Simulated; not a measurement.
# Direct or indirect: BeS (F-43m)

Space group F-43m (No. 216). a = 4.850 Å, b = 4.850 Å, c = 4.850 Å, α = 90.00°, β = 90.00°, γ = 90.00°
| atom | site | symmetry | x | y | z |
| --- | --- | --- | --- | --- | --- |
| S | 4c | -43m | 0.2500 | 0.2500 | 0.2500 |
| Be | 4a | -43m | 0.0000 | 0.0000 | 0.0000 |

Method: PBEsol, independent particles, without spin-orbit coupling, line width 0.1 eV (Gaussian). The band structure gives a fundamental gap of 2.92 eV. The spectrum of vertical transitions near the edge:

```tsv
E (eV)	Im ε, E ∥ xyz
2.46	0.00
2.64	0.00
2.82	0.00
3.00	0.00
3.18	0.00
3.36	0.00
3.54	0.00
3.72	0.00
3.90	0.00
4.08	0.00
4.26	0.00
4.44	0.00
4.62	0.00
4.80	0.00
4.98	0.00
5.16	0.00
5.34	0.02
5.52	1.61
5.70	5.59
5.88	9.40
6.06	12.33
6.24	13.91
6.42	17.28
6.60	20.75
6.78	25.23
```

Task: Is the gap direct or indirect, and about where do vertical transitions set in?

Result: Indirect, by the band path, whose least direct gap is 5.58 eV. The curves fit this: they stay near zero above 2.92 eV and rise only from about 5.6 eV, though a forbidden direct transition would look alike. Lines are broadened by 0.1 eV, which spreads the edge, and phonons, which would give weak absorption from the fundamental gap up, are left out.

Run times and hardware (PBEsol, BeS, 2 atoms, k-mesh 9×9×9, cutoff 420 eV), all on 4 threads of Intel Xeon at 2.50GHz (Skylake/Cascade Lake), shared host:

| run | dense mesh | wall time |
| --- | --- | --- |
| SCF and bands | – | 1.7 s |
| SCF and optical response | 8×8×8 | 4.3 s |

[Logs are printed without paths, hosts, clocks, repeated set-up lines and the standing remarks that a program may print on its own settings, such as how far it seeks lower states.]
